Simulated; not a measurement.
## TiAl2O5 (Cmcm):Sn_Ti, thermodynamic levels from a 96-atom cell

Charge states of Sn_Ti in TiAl2O5 (Cmcm), set against the band edges. Model: a cell of 96 host atoms with 1 Ti taken out and 1 Sn put in.

Program: an electronic-structure code. Level of theory: place-levels on LDA runs: charge-transition levels and formation energies with image-charge correction and potential alignment at the atomic sites. Results are calculated unless marked as measured.

## (1) The starting structure

The cell holds 96 atoms: 11 Ti, 24 Al, 60 O and 1 Sn. Cell: a = 10.722 Å, b = 9.935 Å, c = 9.542 Å, α = 90.0°, β = 90.0°, γ = 111.1°. It derives from TiAl2O5 (space group Cmcm). Nearest the centre at fractional (0.438, 0.314, 0.250): Sn33 at 0.00 Å, O43 at 1.82 Å, O47 at 1.82 Å, O45 at 1.93 Å, O13 at 1.93 Å, O42 at 2.11 Å, O39 at 2.11 Å, Al37 at 2.95 Å.

The host's dielectric constants go in as inputs: (4.01, 4.02, 4.40) for the electrons alone, (10.08, 9.29, 21.40) with the ions, computed on the host (DFPT, LDA).

The cell's shortest repeat is 9.5 Å.

## (2) What was run first

Levels follow from differences of total energies between charge states, each relaxed by itself.

Each atom starts 0.08 Å or so off its site in a random direction: a symmetric start keeps its symmetry, and would miss off-centre moves and Jahn–Teller distortions. Forces are taken at the zone centre alone. The cell holds 1 electron more than the neutral one, with a uniform background that keeps it neutral on the whole. The electron count is odd, so at least one spin is unpaired; this run locks the moment at 1 μB.

One of the inputs; charge, spin and start change from state to state.

File qm1_M1.relax/input.yaml:

```yaml
crystal:
  lattice:
    - [-10.72172113, 0.0, 0.0]
    - [3.57390704, -9.27001455, 0.0]
    - [0.0, 0.0, 9.54202632]
  atoms:
    - { symbol: Ti, position: [0.10454688, 0.31364065, 0.25] }
    - { symbol: Ti, position: [0.22878645, 0.18635935, 0.75] }
[... 1 atom line left out ...]
    - { symbol: Al, position: [0.21348341, 0.14045022, 0.05644929] }
[... 1 atom line left out ...]
    - { symbol: Al, position: [0.21348341, 0.14045022, 0.44355071] }
[... 1 atom line left out ...]
    - { symbol: O, position: [0.27087898, 0.31263695, 0.93355206] }
    - { symbol: O, position: [0.27087898, 0.31263695, 0.56644794] }
[... 3 atom lines left out ...]
    - { symbol: O, position: [0.24476277, 0.23428832, 0.25] }
[... 19 atom lines left out ...]
    - { symbol: Sn, position: [0.43788022, 0.31364065, 0.25] }
[... 1 atom line left out ...]
    - { symbol: Al, position: [0.45318326, 0.35954978, 0.94355071] }
    - { symbol: Al, position: [0.54681674, 0.14045022, 0.05644929] }
    - { symbol: Al, position: [0.45318326, 0.35954978, 0.55644929] }
    - { symbol: Al, position: [0.54681674, 0.14045022, 0.44355071] }
    - { symbol: O, position: [0.39578768, 0.18736305, 0.06644794] }
    - { symbol: O, position: [0.60421232, 0.31263695, 0.93355206] }
    - { symbol: O, position: [0.60421232, 0.31263695, 0.56644794] }
    - { symbol: O, position: [0.39578768, 0.18736305, 0.43355206] }
    - { symbol: O, position: [0.48500694, 0.45502082, 0.11767617] }
[... 1 atom line left out ...]
    - { symbol: O, position: [0.57809611, 0.23428832, 0.25] }
[... 1 atom line left out ...]
    - { symbol: O, position: [0.48500694, 0.45502082, 0.38232383] }
[... 4 atom lines left out ...]
    - { symbol: Al, position: [0.54681674, 0.64045022, 0.05644929] }
[... 1 atom line left out ...]
    - { symbol: Al, position: [0.54681674, 0.64045022, 0.44355071] }
[... 41 atom lines left out ...]
    - { symbol: O, position: [0.84832639, 0.54497918, 0.61767617] }
  host:
    repeats: [3, 2, 1]
    atoms:
      - { symbol: Ti, position: [0.31364065, 0.6272813, 0.25] }
      - { symbol: Ti, position: [0.68635935, 0.3727187, 0.75] }
      # ... 14 more atoms of the perfect host
total_charge: -1
basis:
  ecutwfc: 420
  xc_grid: 2
hamiltonian:
  xc: lda
kpoints:
  mp_grid: { grid: [1, 1, 1] }
magnetization:
  spin_polarized: true
  initial_magnetization: 1
  spin_locking: { lock_magnetization: hard }
scf:
  occupations: { method: fixed }
  max_iter: 60
output:
  forces: true
  charged_corrections:
    epsilon: [4.01, 4.02, 4.4]
    static_epsilon: [10.08, 9.29, 21.4]
    defect_position: [0.438488, 0.315463, 0.25]
relax:
  f_tol: 0.02
  max_steps: 80
  random_displacement: { amplitude: 0.08, seed: 4252 }
checkpoint:
  write: "../qm1_M1.relax.run"
  compress: false
  write_wavefunctions: true
  write_every: 100000
```

Launch:

```console
$ dft run input.yaml --threads 4 --pin off --max-ram 6594MiB --backend cpu --events-out ev --progress --plain --runs-dir out
```

The run of this state that the levels use, under LDA:

File qm1_M1.point/input.yaml:

```yaml
crystal:
  checkpoint: "../qm1_M1.relax.run"
  host: checkpoint
total_charge: -1
basis:
  ecutwfc: 420
  xc_grid: 2
hamiltonian:
  xc: lda
kpoints:
  mp_grid: { grid: [1, 1, 1] }
magnetization:
  spin_polarized: true
  initial_magnetization: 1
  spin_locking: { lock_magnetization: hard }
scf:
  occupations: { method: fixed }
  max_iter: 60
output:
  forces: true
  eigenvalues: true
  charged_corrections:
    epsilon: [4.01, 4.02, 4.4]
    static_epsilon: [10.08, 9.29, 21.4]
    defect_position: [0.438488, 0.315463, 0.25]
  eigenstates: { localisation: true }
  populations: true
  efg: {}
  band_densities: [{ bands: [v1, v1] }, { bands: [c1, c1] }]
  write_density: true
  write_potential: true
  volumetric_format: npy
checkpoint:
  write: "../qm1_M1.point.run"
  compress: false
  write_wavefunctions: false
  write_every: 100000
```

Relaxations under LDA at the zone centre alone; times on 4 threads of Arm Neoverse V1, shared host:

| charge | moment (μB) | occupations | outcome | steps | largest displacement against the far atoms (Å) | time |
| --- | --- | --- | --- | --- | --- | --- |
| −1 | 1 | fixed | converged | 6 | 0.11 | 2.5 min |
| 0 | 0 | fixed | converged | 6 | 0.11 | 66 s |
| +1 | 1 | fixed | converged | 5 | 0.12 | 2.1 min |

Single points under LDA at the zone centre alone; times on 4 threads of Arm Neoverse V1, shared host:

| charge | moment (μB) | occupations | outcome | time |
| --- | --- | --- | --- | --- |
| −1 | 1 | fixed | converged | 62 s |
| 0 | 0 | fixed | converged | 21 s |
| +1 | 1 | fixed | converged | 58 s |

Distances (Å) from Sn33 to the nearest atoms after relaxation with LDA:

| charge | moment (μB) | 1. | 2. | 3. | 4. | 5. | 6. |
| --- | --- | --- | --- | --- | --- | --- | --- |
| −1 | 1 | O 1.93 | O 1.93 | O 2.02 | O 2.02 | O 2.11 | O 2.11 |
| 0 | 0 | O 1.93 | O 1.93 | O 2.03 | O 2.03 | O 2.11 | O 2.11 |
| +1 | 1 | O 1.94 | O 1.94 | O 2.03 | O 2.03 | O 2.11 | O 2.11 |

## (3) Levels against the band edges, LDA

A charged cell interacts with its images and the background, and its potential has another zero than the host's. place-levels removes the first by a point-charge model, screened by the static dielectric constant since the ions have relaxed around the charge, and the second by comparing potentials at atoms far from the defect.

The host is a run of the defect-free crystal in the same cutoffs, grids and k-points, so that basis and sampling errors cancel in part in the differences. The host is run in a cell of 16 atoms on a matching mesh. Its band edges are searched through the zone by a band path, so the gap is smaller than, or equal to, that on the mesh. Chemical potentials are energies per atom of Ti (hcp) and Sn (alpha-Sn (diamond)), run with the same functional and cutoff.

File levels.point.yaml:

```yaml
host:
  run: host.point.run
states: [qm1_M1.point.run, q0.point.run, qp1_M1.point.run]
geometry_from:
  qm1_M1.point.run: qm1_M1.relax.run
  q0.point.run: q0.relax.run
  qp1_M1.point.run: qp1_M1.relax.run
  host.point.run: host.relax.run
chemical_potentials:
  Ti:
    energy: -2450.301188
    dataset: "<sha256 of the dataset>"
  Sn:
    energy: -5879.513443
    dataset: "<sha256 of the dataset>"
```

Launch:

```console
$ dft place-levels levels.point.yaml -- --threads 4 --pin off --max-ram 6594MiB
```

Numbers of over 12 decimals in the logs are rounded to 6 here.

The log of the run:

```text
[... repeated set-up lines and file paths are left out, and long positions are rounded to six places ...]
(+1/0) 0.000 eV above the valence edge (-0.071 eV without the band-filling correction), 3.005 eV under the conduction edge
(0/-1) 3.005 eV above the valence edge (+3.110 eV without the band-filling correction), 0.000 eV under the conduction edge
formation energy of charge +1: +4.985 eV with the Fermi level at the valence edge
formation energy of charge 0: +4.985 eV with the Fermi level at the valence edge
formation energy of charge -1: +7.990 eV with the Fermi level at the valence edge
  edges by lda, gap 3.005 eV; the host is sampled to repeats of 9.54 Å
  the defect's cells are sampled to repeats of 9.54 Å, like sampling
  charge +1: -78610.0185 eV with its correction of +0.153 eV, at epsilon [10.08, 9.29, 21.4], aligned at sites: -0.0016 eV, mean over 48 atomic sites at or beyond 4.77 Å from the host's site at [0.4380, 0.3137, 0.2500] by the defect at [0.4385, 0.3155, [...]
  charge 0: +0.000 eV for its dipole among its images, +0.000 omitted
  charge -1: -78593.0723 eV with its correction of -0.073 eV, at epsilon [10.08, 9.29, 21.4], aligned at sites: +0.2273 eV, mean over 48 atomic sites at or beyond 4.77 Å from the host's site at [0.4380, 0.3137, 0.2500] by the defect at [0.4385, 0.3155, [...]
  of states[2] (qp1_M1.point.run): how wide its charge is, is not read beside other atoms or cores, and a band state would take no correction. [...]
  of states[1] (q0.point.run): its only k-point is the zone centre, where a defect's energies can be off by tenths of an eV or more: see "From the zone centre to a mesh" in the quickstart; [...]
  of states[0] (qm1_M1.point.run): how wide its charge is, is not read beside other atoms or cores, and a band state would take no correction. [...]
```

The job ended after 0.26 s (4 threads of Arm Neoverse V1, shared host).

Levels between the charges placed, in eV above the valence top:

|  | gap (eV) | (+1/0) | (0/−1) |
| --- | --- | --- | --- |
| LDA | 3.01 | 0.00 | 3.01 |

Corrections by state:

| charge | moment (μB) | image terms and alignment (eV) | band filling (eV) | ε used | over the lowest of its charge, as the program ranks them, band filling apart (eV) |
| --- | --- | --- | --- | --- | --- |
| +1 | 1.0 | 0.153 | -0.071 | principal values (9.29, 10.08, 21.40) | 0.000 |
| 0 | 0.0 | 0.000 | - | - | 0.000 |
| −1 | 1.0 | -0.073 | -0.105 | principal values (9.29, 10.08, 21.40) | 0.000 |

From the program's caveats on the states, each cut to its opening words:

- charge +1 (1 μB), −1 (1 μB): how wide its charge is, is not read beside other atoms or cores, and a band state would take no correction
- charge +1 (1 μB), 0, −1 (1 μB): its only k-point is the zone centre, where a defect's energies can be off by tenths of an eV or more
- charge +1 (1 μB): a band-filling correction moves a carrier to the host's band edge, which changes its energy by -0.071 eV
- charge +1 (1 μB): its displacements don't fall off away from the defect: farther atoms stand 0.018 Å off the host's places
- charge +1 (1 μB), −1 (1 μB): flagged: stability check not made
- charge 0: its displacements don't fall off away from the defect: farther atoms stand 0.016 Å off the host's places
- charge −1 (1 μB): a band-filling correction moves a carrier to the host's band edge, which changes its energy by -0.105 eV
- charge −1 (1 μB): its alignment with the host at atomic sites is doubtful: the mean over the far sites moves by -0.0579 eV from their farther parts to their nearer, more than [...]
- charge −1 (1 μB): its displacements don't fall off away from the defect: farther atoms stand 0.022 Å off the host's places

Formation energies (eV), elemental references (Δμ(Ti) = 0.00 eV, Δμ(Sn) = 0.00 eV):

| charge | Fermi level at the valence top | at the conduction bottom |
| --- | --- | --- |
| +1 | 4.99 | 7.99 |
| 0 | 4.99 | 4.99 |
| −1 | 7.99 | 4.99 |

## (4) What a wrong or other choice does

In this try the input is made faulty on purpose, to show what that does.

Another version of the file is tried.

levels.try0.yaml is levels.point.yaml with these lines changed:

```diff
-  Ti:
-    energy: -2450.301188
-    dataset: "<sha256 of the dataset>"
-  Sn:
-    energy: -5879.513443
-    dataset: "<sha256 of the dataset>"
+  Ti: -2450.301188
+  Sn: -5879.513443
```

Launch:

```console
$ dft place-levels levels.try0.yaml -- --threads 4 --pin off --max-ram 6594MiB
```

The log of the run:

```text
Error: YAML parse error: error: line 10 column 3: chemical_potentials.Ti: expected a mapping of `energy` and `dataset` (the content sha256 that the runs behind the energy print of the element's pseudopotential file), got a number
  --> <input>:10:3
   |
 8 |   host.point.run: host.relax.run
 9 | chemical_potentials:
10 |   Ti: -2450.301188
   |   ^ chemical_potentials.Ti: expected a mapping of `energy` and `dataset` (the content sha256 that the runs behind the energy print of the element's pseudopotential file), got a number
11 |   Sn: -5879.513443
   |
```

It took 0.01 s on 4 threads of Arm Neoverse V1, shared host.

The change: chemical potentials as bare numbers.

The command refused this file.

## (5) Outcome

```
gap of the host                                                             : 3.01 eV (LDA)
level (plus 1/0)                                                            : 0.00 eV above the valence top (-0.07 eV above the valence top without the band-filling term)
level (0/minus 1)                                                           : 3.01 eV above the valence top, at the conduction bottom (3.11 eV above the valence top without the band-filling term)
lowest of the charges placed, just above the valence top (0.02 eV)          : 0
lowest of the charges placed, just below the conduction bottom (0.02 eV)    : 0
lowest formation energy at mid-gap of the charges run, elemental references : 4.99 eV
```

**Reading.** Of the charges placed (−1, 0 and +1), 0 is the lowest from 0.02 eV above the valence top to 0.02 eV below the conduction bottom, a gap of 3.01 eV. States placed: +1 at 1 μB; 0 at 0 μB; −1 at 1 μB. Other spin states or structures, where not listed, weren't placed. The program finds carriers beyond a band edge of the host and adds a band-filling term at charge −1 (-0.10 eV) and +1 (-0.07 eV); steps to such a charge show no bound level, and a defect level inside a band would be read the same way. Sn is taken at its element; compounds, which aren't counted here, bound the chemical potentials and would shift these formation energies. The program doubts the alignment of potentials for at least one state, a sign that the cell is small. Limits: sampling at the zone centre alone can move energies of charged and open-shell states by tenths of an eV or more in cells of this size; LDA makes the gap too small and tends to spread out bound carriers; where a gas molecule sets a chemical potential or the host's formation energy, its binding is uncorrected; spin–orbit coupling, which can matter with heavy atoms, is left out.

[Logs are printed without paths, hosts, clocks, repeated set-up lines and the standing remarks that a program may print on its own settings, such as how far it seeks lower states.]

[Hosts, paths, dates, database ids (printed as entryN), source tags and the programs' standing remarks are cut or masked in the printed files.]

[Where a table of states has a column of steps, it counts the stored structures, which are thinned; the runs took as many ionic steps or more.]

[A defect's name tells the site on which it was built; relaxed atoms can leave that site.]

[For some hosts the program warned that the k-mesh of the response run may be too coarse for force constants and the static dielectric constant; such warnings are not shown here.]
